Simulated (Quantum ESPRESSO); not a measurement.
# Monolayer T-PtS2, strain +1 %: surface electronic structure

How far below the vacuum do the levels of monolayer T-PtS2, strain +1 % lie, and where along the normal do they sit? Spin–orbit coupling is left out of the bands unless a step names it.

Calculated with Quantum ESPRESSO 7.5; DFT, PBEsol, plane waves, ultrasoft GBRV pseudopotentials, scalar-relativistic.

### Step 1. Starting point

The cell holds 3 atoms: 2 S and 1 Pt. Cell: a = 3.579 Å, b = 3.579 Å, c = 17.288 Å, α = 90.0°, β = 90.0°, γ = 120.0°. It derives from PtS2. How the cell was made: sheets cut from a layered crystal; 1 sheet; biaxial strain (%): 1. Regions: L1, 1 atom (1 S); L2, 1 atom (1 Pt); L3, 1 atom (1 S). Vacuum lies along c.

### Step 2. Relaxing the atoms

The cut or typed positions aren't at rest, and spectra shift with geometry, so the relaxation comes first. A dispersion term is on.

Input file relax.in:

```
&control
  calculation = 'relax'
  prefix = 'pes'
  outdir = './tmp'
  pseudo_dir = './pp'
  tprnfor = .true.
  nstep = 45
  forc_conv_thr = 0.00117
/
&system
  ibrav = 0
  nat = 3
  ntyp = 2
  ecutwfc = 40.0
  ecutrho = 200.0
  occupations = 'smearing'
  nbnd = 22
  smearing = 'fd'
  degauss = 0.00147
  vdw_corr = 'dft-d3'
  dftd3_version = 4
/
&electrons
  conv_thr = 1.8e-08
  mixing_beta = 0.3
  electron_maxstep = 120
  mixing_mode = 'local-TF'
/
&ions
/
ATOMIC_SPECIES
S 32.0600 s_pbesol_v1.4.uspp.F.UPF
Pt 195.0840 pt_pbesol_v1.4.uspp.F.UPF
CELL_PARAMETERS angstrom
 3.578632000 0.000000000 0.000000000
 -1.789316000 3.099186223 0.000000000
 0.000000000 0.000000000 17.287615200
ATOMIC_POSITIONS crystal
S 0.333333333 0.666666667 0.566163412
Pt 0.000000000 0.000000000 0.500000000
S 0.666666667 0.333333333 0.433836588
K_POINTS automatic
6 6 1 0 0 0
```

Started as:

```console
$ OMP_NUM_THREADS=1 mpirun -n 4 pw.x -nk 4 -in relax.in > relax.out
```

What it wrote:

```text
Program PWSCF v.7.5 starts

     This program is part of the open-source Quantum ESPRESSO suite
     for quantum simulation of materials; please cite
         "P. Giannozzi et al., J. Phys.:Condens. Matter 21 395502 (2009);
         "P. Giannozzi et al., J. Phys.:Condens. Matter 29 465901 (2017);
         "P. Giannozzi et al., J. Chem. Phys. 152 154105 (2020);
          URL
     in publications or presentations arising from this work. More details at

     Parallel version (MPI & OpenMP), running on       4 processor cores
     Number of MPI processes:                 4
     Threads/MPI process:                     1

     MPI processes distributed on     1 nodes
     21883 MiB available memory on the printing compute node when the environment starts

     Current dimensions of program PWSCF are:
     Max number of different atomic species (ntypx) = 10
     Max number of k-points (npk) =  40000
     Max angular momentum in pseudopotentials (lmaxx) =  4
     Message from routine setup:
     using ibrav=0 with symmetry is DISCOURAGED, use correct ibrav instead

     K-points division:     npool     =       4
     Subspace diagonalization in iterative solution of the eigenvalue problem:
     a serial algorithm will be used

     G-vector sticks info
     --------------------
     sticks:   dense  smooth     PW     G-vecs:    dense   smooth      PW
     Sum         637     511    151                61815    44237    7303

     Using Slab Decomposition

     bravais-lattice index     =            0
     lattice parameter (alat)  =       6.7626  a.u.
     unit-cell volume          =    1293.8872 (a.u.)^3
     number of atoms/cell      =            3
     number of atomic types    =            2
     number of electrons       =        28.00
     number of Kohn-Sham states=           22
     kinetic-energy cutoff     =      40.0000  Ry
     charge density cutoff     =     200.0000  Ry
     scf convergence threshold =      1.8E-08
     mixing beta               =       0.3000
     number of iterations used =            8  local-TF  mixing
     energy convergence thresh.=      1.0E-04
     force convergence thresh. =      1.2E-03
     Exchange-correlation= SLA  PW   PSX  PSC
                           (   1   4  10   8   0   0   0)
     nstep                     =           45

     celldm(1)=   6.762634  celldm(2)=   0.000000  celldm(3)=   0.000000
     celldm(4)=   0.000000  celldm(5)=   0.000000  celldm(6)=   0.000000

     crystal axes: (cart. coord. in units of alat)
               a(1) = (   1.000000   0.000000   0.000000 )
               a(2) = (  -0.500000   0.866025   0.000000 )
               a(3) = (   0.000000   0.000000   4.830789 )

     reciprocal axes: (cart. coord. in units 2 pi/alat)
               b(1) = (  1.000000  0.577350 -0.000000 )
               b(2) = (  0.000000  1.154701  0.000000 )
               b(3) = (  0.000000 -0.000000  0.207006 )

     PseudoPot. # 1 for S  read from file:
     ./pp/s_pbesol_v1.4.uspp.F.UPF
     Pseudo is Ultrasoft + core correction, Zval =  6.0
     Generated by new atomic code, or converted to UPF format
     Using radial grid of  907 points,  6 beta functions with:
                l(1) =   0
                l(2) =   0
                l(3) =   1
                l(4) =   1
                l(5) =   2
                l(6) =   2
     Q(r) pseudized with  8 coefficients,  rinner =    1.300   1.300   1.300
                                                       1.300   1.300

     PseudoPot. # 2 for Pt read from file:
     ./pp/pt_pbesol_v1.4.uspp.F.UPF
     Pseudo is Ultrasoft + core correction, Zval = 16.0
     Generated by new atomic code, or converted to UPF format
     Using radial grid of  985 points,  6 beta functions with:
                l(1) =   0
                l(2) =   0
                l(3) =   1
                l(4) =   1
                l(5) =   2
                l(6) =   2
     Q(r) pseudized with  8 coefficients,  rinner =    1.300   1.300   1.300
                                                       1.300   1.300

     atomic species   valence    mass     pseudopotential
     S                 6.00    32.06000     S ( 1.00)
     Pt               16.00   195.08400     Pt( 1.00)

     12 Sym. Ops., with inversion, found

   Cartesian axes

     site n.     atom                  positions (alat units)
         1        S      tau(   1) = (  -0.0000000   0.5773503   2.7350158  )
         2        Pt     tau(   2) = (   0.0000000   0.0000000   2.4153944  )
         3        S      tau(   3) = (   0.5000000   0.2886751   2.0957729  )

     --------------------------------------------
     DFT-D3 Dispersion Correction (3-body terms):
     --------------------------------------------
       Reference C6 values for interpolation:

         atom   Coordination number   C6
         S          0.000           268.01
         S          0.995           261.99
         S          1.990           251.62
         Pt         0.000           782.29
         Pt         1.919           692.72
         Pt         6.667           673.75

       Values used:

         atom   Coordination number  R0_AB[au]  C6      C8
         S          3.443            3.128    251.62  12327.25
         Pt         6.228            3.168    673.75  70061.90
         S          3.443            3.128    251.62  12327.25

         Molecular C6 ( Ry / a.u.^6 ) =      3322.79

     number of k points=     7  Fermi-Dirac smearing, width (Ry)=  0.0015
                       cart. coord. in units 2pi/alat
        k(    1) = (   0.0000000   0.0000000   0.0000000), wk =   0.0555556
        k(    2) = (   0.0000000   0.1924501   0.0000000), wk =   0.3333333
        k(    3) = (   0.0000000   0.3849002   0.0000000), wk =   0.3333333
        k(    4) = (   0.0000000  -0.5773503   0.0000000), wk =   0.1666667
        k(    5) = (   0.1666667   0.2886751   0.0000000), wk =   0.3333333
        k(    6) = (   0.1666667   0.4811252   0.0000000), wk =   0.6666667
        k(    7) = (   0.3333333   0.5773503   0.0000000), wk =   0.1111111

     Dense  grid:    61815 G-vectors     FFT dimensions: (  32,  32, 150)

     Smooth grid:    44237 G-vectors     FFT dimensions: (  27,  27, 135)

     Estimated max dynamical RAM per process >      95.68 MB

     Estimated total dynamical RAM >     337.43 MB

     Initial potential from superposition of free atoms

     starting charge      27.4999, renormalised to      28.0000

     negative rho (up, down):  1.790E-01 0.000E+00
     Starting wfcs are   20 randomized atomic wfcs +    2 random wfcs

     total cpu time spent up to now is        0.8 secs

[...]
iteration # 10     ecut=    40.00 Ry     beta= 0.30
     Davidson diagonalization with overlap
     ethr =  1.12E-11,  avg # of iterations =  2.0

     negative rho (up, down):  1.695E-01 0.000E+00

     total cpu time spent up to now is       43.5 secs

     End of self-consistent calculation

[...]
k = 0.0000-0.5774 0.0000 (  5534 PWs)   bands (ev):

[...]
k = 0.1667 0.4811 0.0000 (  5523 PWs)   bands (ev):

[...]
k = 0.3333 0.5774 0.0000 (  5547 PWs)   bands (ev):

[...]
5.2558   7.3168   7.3168   7.5101   7.5659   8.3173

     the Fermi energy is    -0.3963 ev

!    total energy              =    -258.70475234 Ry
     estimated scf accuracy    <          1.0E-10 Ry
     smearing contrib. (-TS)   =      -0.00000000 Ry
     internal energy E=F+TS    =    -258.70475234 Ry

     The total energy is F=E-TS. E is the sum of the following terms:
     one-electron contribution =    -952.86006039 Ry
     hartree contribution      =     479.49833357 Ry
     xc contribution           =     -73.30402907 Ry
     ewald contribution        =     288.00457858 Ry
     DFT-D3 Dispersion         =      -0.04357505 Ry

     convergence has been achieved in  10 iterations

     negative rho (up, down):  1.695E-01 0.000E+00

     Forces acting on atoms (cartesian axes, Ry/au):

     atom    1 type  1   force =     0.00000000    0.00000000    0.00015751
     atom    2 type  2   force =     0.00000000    0.00000000    0.00000000
     atom    3 type  1   force =     0.00000000    0.00000000   -0.00015751

     Total force =     0.000223     Total SCF correction =     0.000000
     Energy error            =      3.3E-04 Ry
     Gradient error          =      1.6E-04 Ry/Bohr

     number of scf cycles    =   4
     number of bfgs steps    =   3

     energy             old  =    -258.7044197112 Ry
     energy             new  =    -258.7047523414 Ry

     CASE: energy            _new < energy            _old

     new trust radius        =       0.0005913687 bohr
     new conv_thr            =       0.0000000002 Ry

ATOMIC_POSITIONS (crystal)
S                0.3333333330        0.6666666670        0.5686692262
Pt              -0.0000000000        0.0000000000        0.5000000000
S                0.6666666670        0.3333333330        0.4313307738

     XML data file
     NEW-OLD atomic charge density approx. for the potential

     negative rho (up, down):  1.695E-01 0.000E+00

     total cpu time spent up to now is       43.9 secs

     per-process dynamical memory:    55.2 Mb

     Self-consistent Calculation

     iteration #  1     ecut=    40.00 Ry     beta= 0.30
     Davidson diagonalization with overlap
     ethr =  1.00E-06,  avg # of iterations =  2.0

     Threshold (ethr) on eigenvalues was too large:
     Diagonalizing with lowered threshold

     Davidson diagonalization with overlap
     ethr =  3.20E-10,  avg # of iterations =  4.6

     negative rho (up, down):  1.695E-01 0.000E+00

     total cpu time spent up to now is       45.6 secs

     total energy              =    -258.70475244 Ry
     estimated scf accuracy    <       0.00000002 Ry

     iteration #  2     ecut=    40.00 Ry     beta= 0.30
     Davidson diagonalization with overlap
     ethr =  5.90E-11,  avg # of iterations =  1.0

     negative rho (up, down):  1.695E-01 0.000E+00

     total cpu time spent up to now is       46.5 secs

     total energy              =    -258.70475244 Ry
     estimated scf accuracy    <          8.6E-09 Ry

     iteration #  3     ecut=    40.00 Ry     beta= 0.30
     Davidson diagonalization with overlap
     ethr =  3.08E-11,  avg # of iterations =  2.0

     negative rho (up, down):  1.695E-01 0.000E+00

     total cpu time spent up to now is       47.5 secs

     total energy              =    -258.70475244 Ry
     estimated scf accuracy    <          6.3E-10 Ry

     iteration #  4     ecut=    40.00 Ry     beta= 0.30
     Davidson diagonalization with overlap
     ethr =  2.24E-12,  avg # of iterations =  3.1

     negative rho (up, down):  1.695E-01 0.000E+00

     total cpu time spent up to now is       48.2 secs

     End of self-consistent calculation

          k = 0.0000 0.0000 0.0000 (  5525 PWs)   bands (ev):

[...]
3.6500   3.9282   4.4688   4.4895   5.9463   6.3465

          k = 0.0000 0.1925 0.0000 (  5506 PWs)   bands (ev):

[...]
4.2702   4.5889   4.9657   5.1378   5.9756   6.6063

          k = 0.0000 0.3849 0.0000 (  5544 PWs)   bands (ev):

[...]
3.9034   5.5531   5.7462   6.0144   6.6845   7.4511

          k = 0.0000-0.5774 0.0000 (  5534 PWs)   bands (ev):

   -54.6678 -54.6531 -54.4987 -14.2289 -13.8716  -8.2570  -6.8700  -5.8036
    -5.6025  -4.0612  -3.9823  -3.9552  -3.4482  -3.0732   1.0781   1.3355
     3.8108   4.9401   6.7454   7.3212   7.8160   7.8616

          k = 0.1667 0.2887 0.0000 (  5531 PWs)   bands (ev):

   -54.6595 -54.6521 -54.4996 -14.9922 -13.7331  -7.2069  -7.1295  -6.4299
    -5.6443  -5.5325  -3.8920  -2.5630  -2.2800  -1.6894   0.3844   0.4007
     5.0687   5.2482   5.2932   6.1551   6.4510   7.1675

          k = 0.1667 0.4811 0.0000 (  5523 PWs)   bands (ev):

   -54.6653 -54.6556 -54.4987 -14.2322 -13.8846  -7.7660  -6.9866  -6.2038
    -5.4299  -5.3118  -4.0048  -3.7232  -3.0304  -2.2060   0.4727   0.8970
     4.5724   6.0674   6.6388   7.0074   7.5440   8.0363

          k = 0.3333 0.5774 0.0000 (  5547 PWs)   bands (ev):

   -54.6620 -54.6620 -54.4984 -13.9331 -13.9331  -7.3074  -7.0422  -7.0422
    -5.2380  -5.2380  -4.3369  -3.9807  -2.5073  -2.5073   0.4384   0.4384
     5.2542   7.3159   7.3159   7.5109   7.5661   8.3175

     the Fermi energy is    -0.3961 ev

!    total energy              =    -258.70475244 Ry
     estimated scf accuracy    <          8.9E-11 Ry
     smearing contrib. (-TS)   =      -0.00000000 Ry
     internal energy E=F+TS    =    -258.70475244 Ry

     The total energy is F=E-TS. E is the sum of the following terms:
     one-electron contribution =    -952.79577409 Ry
     hartree contribution      =     479.46670318 Ry
     xc contribution           =     -73.30360022 Ry
     ewald contribution        =     287.97149184 Ry
     DFT-D3 Dispersion         =      -0.04357314 Ry

     convergence has been achieved in   4 iterations

     negative rho (up, down):  1.695E-01 0.000E+00

     Forces acting on atoms (cartesian axes, Ry/au):

     atom    1 type  1   force =    -0.00000000   -0.00000000   -0.00000117
     atom    2 type  2   force =     0.00000000   -0.00000000    0.00000000
     atom    3 type  1   force =     0.00000000    0.00000000    0.00000117

     Total force =     0.000002     Total SCF correction =     0.000011
     SCF correction compared to forces is large: reduce conv_thr to get better values
     Energy error            =      9.4E-08 Ry
     Gradient error          =      1.2E-06 Ry/Bohr

     bfgs converged in   5 scf cycles and   4 bfgs steps
     (criteria: energy <  1.0E-04 Ry, force <  1.2E-03 Ry/Bohr)

     End of BFGS Geometry Optimization

     Final energy             =    -258.7047524358 Ry

     File ./tmp/pes.bfgs deleted, as requested
Begin final coordinates

ATOMIC_POSITIONS (crystal)
S                0.3333333330        0.6666666670        0.5686692262
Pt              -0.0000000000        0.0000000000        0.5000000000
S                0.6666666670        0.3333333330        0.4313307738
End final coordinates

     XML data file, charge density, pseudopotentials, collected wavefunctions

     Called by init_run:

     Called by electrons:

     Called by c_bands:

     Called by *egterg:

     Called by h_psi:
                                        0.00s GPU  (     368 calls)

     General routines

     Parallel routines

=------------------------------------------------------------------------------=
   JOB DONE.
=------------------------------------------------------------------------------=
```

Elapsed: 49 s, on 4 MPI ranks of Arm Neoverse V1, shared host; 3.3 min of CPU time.

Step by step:

| step | energy less that of the first step (eV) | largest force (eV/Å) |
| --- | --- | --- |
| 1 | 0.0000 | 0.5692 |
| 2 | -0.0115 | 0.4118 |
| 3 | -0.0199 | 0.2423 |
| 4 | -0.0244 | 0.0040 |
| 5 | -0.0244 | 0.0000 |

The atoms that moved most (Å):

| atom | dx | dy | dz | length |
| --- | --- | --- | --- | --- |
| S1 | 0.000 | 0.000 | 0.043 | 0.043 |
| S3 | 0.000 | 0.000 | -0.043 | 0.043 |

The relaxed structure:

```
CELL_PARAMETERS angstrom
3.57863 0.00000 0.00000
-1.78932 3.09918 0.00000
0.00000 0.00000 17.28762
ATOMIC_POSITIONS crystal
S 0.33333 0.66667 0.56867
Pt 0.00000 0.00000 0.50000
S 0.66667 0.33333 0.43133
```

A gap read on the k-mesh alone can miss the band edges.

This step gave:

| Property | Result |
| --- | --- |
| free energy | -3519.8575 eV |
| Fermi energy | -0.3961 eV |
| gap on the k-mesh | 2.004 eV |

The relaxation ends 8.1 meV an atom lower, with a largest force of 3.0e-5 eV/Å.

[end of part 1 of 3]

[Logs are printed without paths, hosts, clocks, repeated set-up lines and the standing remarks that a program may print on its own settings, such as how far it seeks lower states.]

[Hosts, paths, dates, database ids (printed as entryN), source tags and the programs' standing remarks are cut or masked in the printed files.]

[Maps of the electrostatic potential energy from the unnamed code leave out the sawtooth potential of an applied field or a dipole correction, so their vacuum need not be flat; work functions include it.]
